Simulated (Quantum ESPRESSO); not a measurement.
# GdB2: two couplings from three orders, and a test

Can a spin model with two couplings foretell the energy of a further order of GdB2?

Method: PBE with U = 3.6 eV on Gd f (atomic projectors); plane waves with SSSP 1.3 efficiency PBE potentials, no spin-orbit coupling, in Quantum ESPRESSO 7.5.

## (1) The structure

Symmetry: P6/mmm, No. 191, hexagonal system. Conventional cell: a = 3.315 Å, b = 3.315 Å, c = 3.936 Å, α = 90.00°, β = 90.00°, γ = 120.00°. Nearest to Gd lie 12 B at 2.75 Å. Nearest to B lie 3 B at 1.91 Å and 6 Gd at 2.75 Å. Farther neighbours are not listed.

The cell comes from the Crystallography Open Database.

## (2) The parallel order

All energies count from this run.

pw.in

```
&CONTROL
  calculation = 'scf'
  prefix = 'pwscf'
  outdir = './tmp'
  pseudo_dir = './pseudo'
  disk_io = 'nowf'
/
&SYSTEM
  ibrav = 0
  celldm(1) = 8
  nat = 3
  ntyp = 2
  ecutwfc = 50
  ecutrho = 400
  nbnd = 23
  occupations = 'smearing'
  smearing = 'fd'
  degauss = 0.00734986
  nspin = 2
  starting_magnetization(1) = 0.3889
  starting_magnetization(2) = 0
/
&ELECTRONS
  conv_thr = 6d-09
  electron_maxstep = 150
  mixing_beta = 0.3
/
ATOMIC_SPECIES
Gd    157.2500 Gd.paw.z_18.atompaw.wentzcovitch.v1.2.upf
B      10.8100 b_pbe_v1.4.uspp.F.UPF
CELL_PARAMETERS alat
   0.7830552628918    0.0000000000000    0.0000000000000
  -0.3915276314459    0.6781457502207    0.0000000000000
   0.0000000000000    0.0000000000000    0.9297452533159
ATOMIC_POSITIONS crystal
Gd      0.0000000000    0.0000000000    0.0000000000
B       0.3333333333    0.6666666667    0.5000000000
B       0.6666666667    0.3333333333    0.5000000000
K_POINTS automatic
10 10 10 0 0 0
HUBBARD {atomic}
U Gd-4f 3.6000
```

Launch:

```sh
> OMP_NUM_THREADS=1 mpirun -n 4 pw.x -nk 4 -in pw.in > pw.out
```

The log of the run:

```text
Program PWSCF v.7.5 starts
     [... lines left out ...]
     number of atoms/cell      =            3
     [... lines left out ...]
     number of electrons       =        24.00
     number of Kohn-Sham states=           23
     kinetic-energy cutoff     =      50.0000  Ry
     charge density cutoff     =     400.0000  Ry
     scf convergence threshold =      6.0E-09
     [... lines left out ...]
     24 Sym. Ops., with inversion, found
     [... lines left out ...]
     number of k points=    84  Fermi-Dirac smearing, width (Ry)=  0.0073
     [... lines left out ...]
     iteration # 11     ecut=    50.00 Ry     beta= 0.30
     [... lines left out ...]
     Magnetic moment per site  (integrated on atomic sphere of radius R)
     atom   1 (R=0.267)  charge= 15.1756  magn=  7.0452
     atom   2 (R=0.186)  charge=  1.5398  magn= -0.0142
     atom   3 (R=0.186)  charge=  1.5398  magn= -0.0142
     [... lines left out ...]
     Tr[ns(  1)] (up, down, total) =   7.00437  0.05394  7.05831
     [... lines left out ...]
     the Fermi energy is    14.1777 ev
!    total energy              =    -696.88174150 Ry
     estimated scf accuracy    <          2.8E-09 Ry
     smearing contrib. (-TS)   =      -0.00291279 Ry
     [... lines left out ...]
     total magnetization       =     7.29 Bohr mag/cell
     absolute magnetization    =     7.37 Bohr mag/cell
     convergence has been achieved in  11 iterations
   JOB DONE.
```

Wall time 50 s (4 MPI ranks of Intel Xeon Platinum 8259CL at 2.50GHz (Skylake/Cascade Lake), shared host); peak memory 0.75 GiB; 3.3 min of CPU time.

Spin moment in the atom's sphere by atom:

| atom | spin moment in the atom's sphere (μB) |
| --- | --- |
| Gd1 | 7.05 |
| B2 | -0.01 |
| B3 | -0.01 |

Numbers from this step:

- smearing term TS: 0.03963 eV
- magnetization: 7.291 μB
- absolute magnetization: 7.372 μB
- final state: ferromagnetic

## (3) The orders used for the fit

The other orders were run with the same settings, on meshes that hold the same points. Free energies are divided by the number of Gd atoms; q is in fractions of the reciprocal vectors of the first run's cell.

| order | atoms | mesh | free energy (eV) | eV per Gd | largest moment (μB) |
| --- | --- | --- | --- | --- | --- |
| F + | 3 | 10×10×10 | -9481.5591 | -9481.5591 | 7.05 |
| AF q=(0,0,1/2) +- | 6 | 10×10×5 | -18963.0923 | -9481.5462 | 7.01 |
| AF q=(0,1/2,1/2) +- | 6 | 10×5×10 | -18963.0860 | -9481.5430 | 7.00 |

## (4) Counting neighbours

With E = −Σ J e_i·e_j over ordered pairs of unit vectors, turning a neighbour from parallel to opposed costs 2J a Gd atom. So an order lies 2 Σ n J over the parallel one, n being the opposed neighbours in each shell.

| shell | distance (Å) | neighbours | opposed in AF q=(0,0,1/2) +- | opposed in AF q=(0,1/2,1/2) +- | opposed in AF q=(0,1/2,0) +- |
| --- | --- | --- | --- | --- | --- |
| J1 | 3.31 | 6 | 0 | 4 | 4 |
| J2 | 3.94 | 2 | 2 | 2 | 0 |
| J3 | 5.15 | 12 | 12 | 4 | 8 |

Only J1 and J2 are kept.

## (5) Solving

```
2 × 2 × J2 = +12.9 meV    (AF q=(0,0,1/2) +-)
2 × 4 × J1 + 2 × 2 × J2 = +16.1 meV    (AF q=(0,1/2,1/2) +-)
J1 = +0.40 meV
J2 = +3.22 meV
```

## (6) The test

The couplings now give the orders that were left out:

```
2 × 4 × (+0.40) = +3.2 meV    (AF q=(0,1/2,0) +-)
```

The runs themselves:

| order | atoms | mesh | free energy (eV) | eV per Gd | largest moment (μB) | over the parallel order (meV) | foretold (meV) |
| --- | --- | --- | --- | --- | --- | --- | --- |
| AF q=(0,1/2,0) +- | 6 | 10×5×10 | -18963.0891 | -9481.5446 | 7.00 | +14.6 | +3.2 |

## (7) Outcome

| Quantity | Value |
| --- | --- |
| J1 (Gd–Gd at 3.31 Å) | 0.4 meV |
| J2 (Gd–Gd at 3.94 Å) | 3.22 meV |
| largest miss on the orders left out | 11 meV |

In words: The model misses the order left out by 11 meV, 71 % of the largest energy difference, so it fails: these couplings alone don't describe the crystal. The largest moment changes by 0.67 % between the orders. Shells that were dropped are folded into the couplings or show in the miss. The 4f shell is half filled, so the spin-only picture is fair. Energies are free energies at an electronic temperature of 1160 K, which lowers moments and differences where the moments are itinerant.

[Logs and program files are shortened in this print: banners, set-up blocks, solver, clock and traceback lines can be left out without a mark of their own.]

[Logs are printed without paths, hosts, clocks, repeated set-up lines and the standing remarks that a program may print on its own settings, such as how far it seeks lower states.]

[Hosts, paths, dates, database ids (printed as entryN), source tags and the programs' standing remarks are cut or masked in the printed files.]

[Where a cell is said to come from a database of computed structures, the database is the Materials Project.]
